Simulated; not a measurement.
# Magnetic state of FeSb from several starts

Does FeSb prefer parallel or opposed moments?

Method: r²SCAN; plane-wave spin-polarised DFT, collinear, default PAW files, self-consistent single point.

The database entry behind the starting cell differs from later determinations by our own check (0.1 to 0.3 % short, probably kX units), so it need not match the best structure at ambient conditions.

## Step 1: The structure

The structure is hexagonal, space group P6_3/mmc (No. 194). The conventional cell has a = 4.060 Å, b = 4.060 Å, c = 5.130 Å, α = 90.00°, β = 90.00°, γ = 120.00°. Fe has 2 Fe at 2.56 Å and 6 Sb at 2.67 Å nearest. Nearest to Sb lie 6 Fe at 2.67 Å. Farther neighbours are not listed.

## Step 2: Start 1: ferro ++

The first start has every moment pointing the same way.

input.yaml reads:

```yaml
crystal:
  lattice:
    - [4.06, 0.0, 0.0]
    - [-2.03, 3.5160631394, 0.0]
    - [0.0, 0.0, 5.13]
  atoms:
    - { symbol: Fe, position: [0.0, 0.0, 0.0], spin: 2.8 }
    - { symbol: Fe, position: [0.0, 0.0, 0.5], spin: 2.8 }
    - { symbol: Sb, position: [0.3333333333, 0.6666666667, 0.25] }
    - { symbol: Sb, position: [0.6666666667, 0.3333333333, 0.75] }
magnetization:
  spin_polarized: true
kpoints:
  mp_grid: { grid: [10, 10, 8] }
hamiltonian:
  xc: r2scan
scf:
  occupations: { method: fermi_dirac, width: 0.1 }
  lower_state_search: "off"
checkpoint:
  write: ground.run
  compress: false
  write_wavefunctions: false
  write_every: 100000
```

The run is started by

```bash
> dft run input.yaml --threads 2 --pin off --max-ram 5120MiB --backend cpu --events-out ev --progress --plain --runs-dir out
```

Numbers of over 12 decimals in the logs are rounded to 6 here.

The log of the run:

```text
Engine: dft, aarch64-unknown-linux-gnu
Pseudopotentials: kind: paw
Pseudopotential: Fe, paw, valence charge 16, recommended cutoff 500 eV (meta_gga), Fe.paw
Pseudopotential: Sb, paw, valence charge 15, recommended cutoff 500 eV (meta_gga), Sb.paw
Functional definition: r2SCAN
  parameter k0 = 0.174
  parameter k1 = 0.065
  parameter a1 = 4.9479
  exchange = r2scan_x(k0 = k0, k1 = k1, a1 = a1)
  correlation = r2scan_c
Crystal: 4 atoms, lattice volume = 73.232 Å³
Basis set: ecut = 500 eV, 1861 PW (Γ), exchange–correlation on 120×120×160 points (64 copies of the dense FFT grid, shifted against one another)
Bands: 41, of which v1, the nominal top of the filled ones, is band 31 counted from 1 (30 counted from 0)
Symmetry: 24 space group operations
Space group: P63/mmc (ITA 194), of the structure as read, at distance tolerance 4.2e-5 Å
Magnetic group: BNS 194.263 (UNI 1493), of the structure as read, at distance tolerance 4.2e-5 Å
k-points: 70 of 800
Non-local potential: Fe, projectors of the file, l = 0: 3, l = 1: 2, l = 2: 3, l = 3: 1
Non-local potential: Sb, projectors of the file, l = 0: 2, l = 1: 2, l = 2: 2, l = 3: 2
PAW form: soft (Blöchl's): semilocal exchange-correlation on the pseudo side does not see the compensation charge
PAW frozen core: Fe, regenerated for the run's functional (the file was generated under x = pbe(κ = 0.804, μ = 0.219515), c = pbe(β = 0.066725))
PAW frozen core: Sb, regenerated for the run's functional (the file was generated under x = pbe(κ = 0.804, μ = 0.219515), c = pbe(β = 0.066725))
PAW one-centre angular grid: Fe, 590 points (default); XC on 160 Gauss nodes
PAW one-centre angular grid: Sb, 590 points (default); XC on 160 Gauss nodes
Initial density: superposition of atomic densities (chi_scale 0.1, normalization cell)
Starting moments: Σ|m| = 5.6 μB on 2 of 4 sites
Initial wavefunctions: pseudopotential atomic-orbital guess
Functional: x = r2scan, c = r2scan; τ floored in thin density (d = 2e-4 eV/Å³)
SCF iter   1: F=-21959.901954 eV  HF=-21970.305927 eV  |F-HF|=1.04e1  |Δ(HF+E_count)|=         —  Δρ=8.43e-2 (↑2.86e-2 ↓8.43e-2)  dr2=1.20e1  dr2_τ=1.13e-1  dr2_m=7.91e-1  M=3.742 μB ∫|m|=4.352 μB  β_m=0.30  ethr=3.10e-3  ⟨swp⟩=7.0  Hψ=23512  notcnv=0  defer=14
preconditioner: auto → Kerker (q_TF=auto, 2.654 Å⁻¹)  [metal: Δε(μ)=0.014 eV  Ē_g=19.173 eV  σ=0.100 eV  W_gap=0.03  n_scr=22 (ndim 8)  ℏωp=29.4 eV  f_vac=0.000  D(μ)=4.20/eV (n_scr^D=40)]
spin=Collinear: Kerker preconditioning applied to the charge; magnetization (m = ρ↑ − ρ↓) channel mixes plain (no charge-response kernel on spin).
SCF iter   2: F=-21969.060767 eV  HF=-21969.216617 eV  |F-HF|=1.56e-1  |Δ(HF+E_count)|=    1.09e0  Δρ=2.66e-2 (↑2.66e-2 ↓2.02e-2)  dr2=1.07e0  dr2_τ=9.23e-3  dr2_m=7.13e-2  M=4.359 μB ∫|m|=4.991 μB  β_m=0.30  ethr=3.10e-3  ⟨swp⟩=3.0  Hψ=10742  notcnv=0  defer=291  κ⁻¹=1.0e0(r=1)
SCF iter   3: F=-21969.086906 eV  HF=-21969.351393 eV  |F-HF|=2.64e-1  |Δ(HF+E_count)|=   1.35e-1  Δρ=1.54e-2 (↑1.51e-2 ↓1.54e-2)  dr2=8.26e-1  dr2_τ=3.94e-3  dr2_m=4.12e-2  M=4.270 μB ∫|m|=4.985 μB  β_m=0.30  ethr=1.72e-3  ⟨swp⟩=2.2  Hψ=8368  notcnv=0  defer=259  κ⁻¹=5.7e-3(r=2)
SCF iter   4: F=-21969.399529 eV  HF=-21969.353233 eV  |F-HF|=4.63e-2  |Δ(HF+E_count)|=   1.84e-3  Δρ=1.21e-2 (↑5.61e-3 ↓1.21e-2)  dr2=9.48e-2  dr2_τ=2.93e-3  dr2_m=3.96e-2  M=4.525 μB ∫|m|=5.256 μB  β_m=1.00  ethr=1.33e-3  ⟨swp⟩=2.7  Hψ=9113  notcnv=0  defer=259  κ⁻¹=5.6e-5(r=3)
SCF iter   5: F=-21969.453227 eV  HF=-21969.387024 eV  |F-HF|=6.62e-2  |Δ(HF+E_count)|=   3.38e-2  Δρ=2.76e-3 (↑2.76e-3 ↓2.76e-3)  dr2=1.01e-2  dr2_τ=1.44e-4  dr2_m=2.05e-3  M=4.470 μB ∫|m|=5.359 μB  β_m=1.00  ethr=1.53e-4  ⟨swp⟩=2.6  Hψ=12878  notcnv=0  defer=230  κ⁻¹=3.4e-5(r=4)
SCF iter   6: F=-21969.453492 eV  HF=-21969.418169 eV  |F-HF|=3.53e-2  |Δ(HF+E_count)|=   3.11e-2  Δρ=2.88e-3 (↑2.88e-3 ↓1.99e-3)  dr2=1.08e-2  dr2_τ=7.25e-5  dr2_m=4.72e-4  M=4.459 μB ∫|m|=5.388 μB  β_m=1.20  ethr=1.63e-5  ⟨swp⟩=2.5  Hψ=11056  notcnv=0  defer=230
Mixer restart at iter 6: flushing history
spin-set hold released at iteration 6 (site moments contracting): the magnetisation degrees of freedom join the quasi-Newton model from the next iteration; the mixer history was flushed
SCF iter   7: F=-21969.461926 eV  HF=-21969.434841 eV  |F-HF|=2.71e-2  |Δ(HF+E_count)|=   1.67e-2  Δρ=1.62e-3 (↑1.62e-3 ↓1.16e-3)  dr2=1.54e-3  dr2_τ=2.27e-5  dr2_m=5.89e-4  M=4.490 μB ∫|m|=5.424 μB  β_m=1.20  ethr=1.63e-5  ⟨swp⟩=2.0  Hψ=9214  notcnv=0  defer=230  κ⁻¹=1.0e0(r=1)
SCF iter   8: F=-21969.464043 eV  HF=-21969.446943 eV  |F-HF|=1.71e-2  |Δ(HF+E_count)|=   1.21e-2  Δρ=1.17e-3 (↑1.17e-3 ↓9.33e-4)  dr2=1.26e-3  dr2_τ=6.36e-6  dr2_m=1.36e-4  M=4.517 μB ∫|m|=5.449 μB  β_m=1.20  ethr=2.49e-6  ⟨swp⟩=2.0  Hψ=10364  notcnv=0  defer=230  κ⁻¹=4.7e-2(r=2)
SCF iter   9: F=-21969.465929 eV  HF=-21969.460173 eV  |F-HF|=5.76e-3  |Δ(HF+E_count)|=   1.32e-2  Δρ=8.74e-4 (↑8.74e-4 ↓8.15e-4)  dr2=7.92e-4  dr2_τ=5.29e-6  dr2_m=7.50e-5  M=4.551 μB ∫|m|=5.479 μB  β_m=1.20  ethr=2.03e-6  ⟨swp⟩=2.0  Hψ=10425  notcnv=0  defer=230  κ⁻¹=3.8e-3(r=3)
SCF iter  10: F=-21969.467284 eV  HF=-21969.467394 eV  |F-HF|=1.09e-4  |Δ(HF+E_count)|=   7.22e-3  Δρ=6.61e-4 (↑4.80e-4 ↓6.61e-4)  dr2=5.52e-4  dr2_τ=3.08e-6  dr2_m=2.08e-5  M=4.604 μB ∫|m|=5.524 μB  β_m=1.20  ethr=1.28e-6  ⟨swp⟩=2.0  Hψ=10630  notcnv=0  defer=230  κ⁻¹=2.3e-3(r=4)
SCF iter  11: F=-21969.467691 eV  HF=-21969.467470 eV  |F-HF|=2.21e-4  |Δ(HF+E_count)|=   7.60e-5  Δρ=3.68e-4 (↑2.31e-4 ↓3.68e-4)  dr2=2.05e-4  dr2_τ=6.69e-7  dr2_m=4.88e-6  M=4.633 μB ∫|m|=5.545 μB  β_m=1.20  ethr=8.91e-7  ⟨swp⟩=2.0  Hψ=10510  notcnv=0  defer=230  κ⁻¹=4.6e-4(r=5)
SCF iter  12: F=-21969.467785 eV  HF=-21969.467750 eV  |F-HF|=3.59e-5  |Δ(HF+E_count)|=   2.80e-4  Δρ=1.60e-4 (↑1.60e-4 ↓1.41e-4)  dr2=4.46e-5  dr2_τ=1.91e-7  dr2_m=8.98e-7  M=4.635 μB ∫|m|=5.544 μB  β_m=1.20  ethr=3.31e-7  ⟨swp⟩=2.0  Hψ=8135  notcnv=0  defer=230  κ⁻¹=2.3e-4(r=6)
SCF iter  13: F=-21969.467832 eV  HF=-21969.467797 eV  |F-HF|=3.59e-5  |Δ(HF+E_count)|=   4.70e-5  Δρ=1.04e-4 (↑8.12e-5 ↓1.04e-4)  dr2=1.45e-5  dr2_τ=8.11e-8  dr2_m=1.54e-7  M=4.631 μB ∫|m|=5.537 μB  β_m=1.20  ethr=7.19e-8  ⟨swp⟩=2.0  Hψ=9925  notcnv=0  defer=230  κ⁻¹=2.1e-4(r=7)
SCF iter  14: F=-21969.467838 eV  HF=-21969.467822 eV  |F-HF|=1.59e-5  |Δ(HF+E_count)|=   2.54e-5  Δρ=1.12e-4 (↑6.20e-5 ↓1.12e-4)  dr2=1.76e-5  dr2_τ=5.88e-8  dr2_m=4.73e-7  M=4.632 μB ∫|m|=5.537 μB  β_m=1.20  ethr=2.34e-8  ⟨swp⟩=2.2  Hψ=7790  notcnv=0  defer=230  κ⁻¹=2.1e-5(r=8)
SCF iter  15: F=-21969.467846 eV  HF=-21969.467846 eV  |F-HF|=2.99e-7  |Δ(HF+E_count)|=   2.44e-5  Δρ=5.01e-5 (↑2.92e-5 ↓5.01e-5)  dr2=4.34e-6  dr2_τ=8.18e-9  dr2_m=9.00e-8  M=4.632 μB ∫|m|=5.537 μB  β_m=1.20  ethr=2.34e-8  ⟨swp⟩=2.0  Hψ=9895  notcnv=0  defer=230  κ⁻¹=5.5e-5(r=8)
SCF iter  16: F=-21969.467849 eV  HF=-21969.467848 eV  |F-HF|=1.06e-6  |Δ(HF+E_count)|=   1.71e-6  Δρ=2.25e-5 (↑1.48e-5 ↓2.25e-5)  dr2=6.14e-7  dr2_τ=3.58e-9  dr2_m=2.80e-8  M=4.633 μB ∫|m|=5.537 μB  β_m=1.20  ethr=7.00e-9  ⟨swp⟩=2.0  Hψ=9509  notcnv=0  defer=230  κ⁻¹=4.2e-5(r=8)
SCF iter  17: F=-21969.467850 eV  HF=-21969.467850 eV  |F-HF|=3.04e-7  |Δ(HF+E_count)|=   1.82e-6  Δρ=8.36e-6 (↑8.18e-6 ↓8.36e-6)  dr2=7.52e-8  dr2_τ=1.05e-9  dr2_m=2.03e-9  M=4.633 μB ∫|m|=5.536 μB  β_m=1.20  ethr=1.61e-10  ⟨swp⟩=1.6  Hψ=16809  notcnv=0  κ⁻¹=3.2e-5(r=8)
SCF iter  18: F=-21969.467850 eV  HF=-21969.467850 eV  |F-HF|=3.92e-7  |Δ(HF+E_count)|=   1.60e-8  Δρ=6.16e-6 (↑4.53e-6 ↓6.16e-6)  dr2=3.12e-8  dr2_τ=4.88e-10  dr2_m=1.72e-9  M=4.633 μB ∫|m|=5.536 μB  β_m=1.20  ethr=1.21e-10  ⟨swp⟩=3.0  Hψ=14989  notcnv=0  κ⁻¹=2.5e-5(r=8)
SCF iter  19: F=-21969.467850 eV  HF=-21969.467850 eV  |F-HF|=9.18e-8  |Δ(HF+E_count)|=   4.27e-7  Δρ=4.78e-6 (↑2.47e-6 ↓4.78e-6)  dr2=1.52e-8  dr2_τ=2.01e-10  dr2_m=1.52e-9  M=4.633 μB ∫|m|=5.536 μB  ethr=5.03e-11  ⟨swp⟩=3.0  Hψ=15015  notcnv=0
SCF 1 converged in 19 iterations: F = -21969.467850 eV  dr2 = 1.52e-8
  greatest PAW one-centre occupation: 1.005 electrons in one spin orbital (limit 2), on the Fe atom at site 1 (counted from 0), in its partial waves of l = 1
this state was not tested for a lower state beside it, because the mixer in use, unlike msr1, does not test its closes by its own steps (another_mixer; see scf.mixing.algorithm and scf.lower_state_search)
SCF converged after 19 iterations
Magnetization: 4.6333 μB (33.3166 up, 28.6834 down)
Absolute magnetization: 5.5385 μB (∫|ρ↑−ρ↓|, with the PAW one-centre terms)
Spin contamination: 0.3108 ħ² per cell (⟨S²⟩ above its minimum at these occupations)
Per-site moments (μB) at R_I (Å): [(2.495672, 1.0580625), (2.495672, 1.0580625), (-0.090106, 1.102181), (-0.090106, 1.102181)]
Free energy (F): -21969.467850 eV
Harris-Foulkes:  -21969.467850 eV  (|F-HF|=9.18e-8)
Internal energy: -21969.304941 eV  (E = F + TS)
E sigma→0 (E₀):  -21969.386396 eV
Entropy (-TS):   -0.162909 eV (-40.727 meV/atom)
Fermi energy:    14.491035 eV
--- Per-component energies (eV) ---
  E_band       = -829.165369
  E_kinetic    = 1116.154123
  E_local      = -7981.328265  (includes V_loc(G=0)·N_el)
  E_nonlocal   = 1179.990186
  E_hartree    = 3514.258897
  E_xc         = -480.791533
  E_vxc        = -540.976976  (∫ρ·V_xc dr)
  E_paw        = -11969.042434  (= ΣΔE_a)
  E_vpaw       = -1669.265945  (= ΣTr[D̂ρ^β])
  E_aug_tail   = 0.000526  (compensation charges beyond the density's cutoff)
  E_vtau       = 37.750582  (kinetic-family band-sum trace: ∫τ·v_τ [+ j·A + Jᵃ·Aᵃ] dr)
  E_ewald      = -7348.979566
  E_core_change = 0.433124  (= ΣΔE_core)
  E_smearing   = -0.162909  (= −TS)
  E_closure    = 0.000000  (closes the sum)
  Σ components = -21969.467850   (vs F -21969.467850, Δ=0.00e0)
```

It took 42 s on 2 threads of Arm Neoverse V2, shared host; peak memory 0.73 GiB; 83 s of CPU time.

The column dr2 measures how far the density is from self-consistency, as an energy; F and HF (Harris–Foulkes) agree once it is small.

Site moment by atom:

| atom | site moment (μB) |
| --- | --- |
| Fe1 | 2.50 |
| Fe2 | 2.50 |
| Sb3 | -0.09 |
| Sb4 | -0.09 |

The run ends ferromagnetic, with moments up to 2.50 μB.

## Step 3: Run 2 (antiferro q=(0,0,1/2) +−+−)

Wavevectors q are in fractions of the reciprocal vectors of the first cell as typed.

Opposed moments come next; the k mesh has the same density, so that energies compare.

The cell is doubled to 8 atoms to hold this order.

input.yaml, the sections that differ from step 2:

```yaml
crystal:
  lattice:
    - [4.06, 0.0, 0.0]
    - [-2.03, 3.5160631394, 0.0]
    - [0.0, 0.0, 10.26]
  atoms:
    - { symbol: Fe, position: [0.0, 0.0, 0.0], spin: 2.8 }
    - { symbol: Fe, position: [0.0, 0.0, 0.5], spin: -2.8 }
    - { symbol: Fe, position: [0.0, 0.0, 0.25], spin: 2.8 }
    - { symbol: Fe, position: [0.0, 0.0, 0.75], spin: -2.8 }
    - { symbol: Sb, position: [0.3333333333, 0.6666666667, 0.125] }
    - { symbol: Sb, position: [0.3333333333, 0.6666666667, 0.625] }
    - { symbol: Sb, position: [0.6666666667, 0.3333333333, 0.375] }
    - { symbol: Sb, position: [0.6666666667, 0.3333333333, 0.875] }
kpoints:
  mp_grid: { grid: [10, 10, 4] }
# magnetization, hamiltonian, scf, checkpoint: as in step 2
```

The log of the run:

```text
[...]
Crystal: 8 atoms, lattice volume = 146.464 Å³
Basis set: ecut = 500 eV, 3751 PW (Γ), exchange–correlation on 120×120×300 points (64 copies of the dense FFT grid, shifted against one another)
Bands: 82, of which v1, the nominal top of the filled ones, is band 62 counted from 1 (61 counted from 0)
Symmetry: 12 space group operations
[...]
k-points: 42 of 400 (time reversal used)
[...]
Starting moments: Σ|m| = 11.2 μB on 4 of 8 sites
Starting magnetic order: antiferromagnet; a translation exchanges its spin sublattices: spin-degenerate at every k-point
[...]
the translation (0, 0, 0.5) carries every atom to within crystal.symmetry.tolerance of an atom of its element with the starting moment reversed, but both spin channels are solved: the dense FFT box has an odd point count along it
SCF iter   1: F=-43918.645672 eV  HF=-43940.351383 eV  |F-HF|=2.17e1  |Δ(HF+E_count)|=         —  Δρ=6.55e-2 (↑6.55e-2 ↓6.55e-2)  dr2=2.49e1  dr2_τ=2.35e-1  dr2_m=1.90e0  M=-0.000 μB ∫|m|=8.458 μB  β_m=0.30  ethr=3.10e-3  ⟨swp⟩=5.2  Hψ=25367  notcnv=0  defer=191
[...]
SCF iter  21: F=-43938.669045 eV  HF=-43938.669045 eV  |F-HF|=3.50e-8  |Δ(HF+E_count)|=   1.21e-7  Δρ=4.11e-6 (↑3.65e-6 ↓4.11e-6)  dr2=6.16e-8  dr2_τ=3.74e-10  dr2_m=8.07e-9  M=-0.000 μB ∫|m|=10.486 μB  ethr=8.06e-11  ⟨swp⟩=1.0  Hψ=18894  notcnv=0
SCF 1 converged in 21 iterations: F = -43938.669045 eV  dr2 = 6.16e-8
[...]
SCF converged after 21 iterations
Magnetization: -0.0000 μB (62.0000 up, 62.0000 down)
Absolute magnetization: 10.4968 μB (∫|ρ↑−ρ↓|, with the PAW one-centre terms)
[...]
Per-site moments (μB) at R_I (Å): [(2.387619, 1.058062), (-2.387643, 1.0580625), (2.387619, 1.0580625), (-2.387643, 1.058062), (-0.064506, 1.102181), (0.064507, 1.102181), (1.1460841793566149e-6, 1.102181), (1.1460841799305868e-6, 1.102181)]
Free energy (F): -43938.669045 eV
[...]
Internal energy: -43938.375616 eV  (E = F + TS)
E sigma→0 (E₀):  -43938.522331 eV
Entropy (-TS):   -0.293428 eV (-36.679 meV/atom)
Fermi energy:    14.597126 eV
[...]
```

Run time: 2.5 min. Hardware: 2 threads; peak memory 1.3 GiB; 5 min of CPU time.

Site moment by atom:

| atom | site moment (μB) |
| --- | --- |
| Fe1 | 2.39 |
| Fe2 | -2.39 |
| Fe3 | 2.39 |
| Fe4 | -2.39 |
| Sb5 | -0.06 |
| Sb6 | 0.06 |
| Sb7 | 0.00 |
| Sb8 | 0.00 |

The run ends antiferromagnetic, with moments up to 2.39 μB, 33.3 meV an atom above the first run in free energy.

(Continued in part 2 of 2.)

[Logs and program files are shortened in this print: banners, set-up blocks, solver, clock and traceback lines can be left out without a mark of their own.]

[Logs are printed without paths, hosts, clocks, repeated set-up lines and the standing remarks that a program may print on its own settings, such as how far it seeks lower states.]

[Hosts, paths, dates, database ids (printed as entryN), source tags and the programs' standing remarks are cut or masked in the printed files.]

[Where a cell is said to come from a database of computed structures, the database is the Materials Project.]
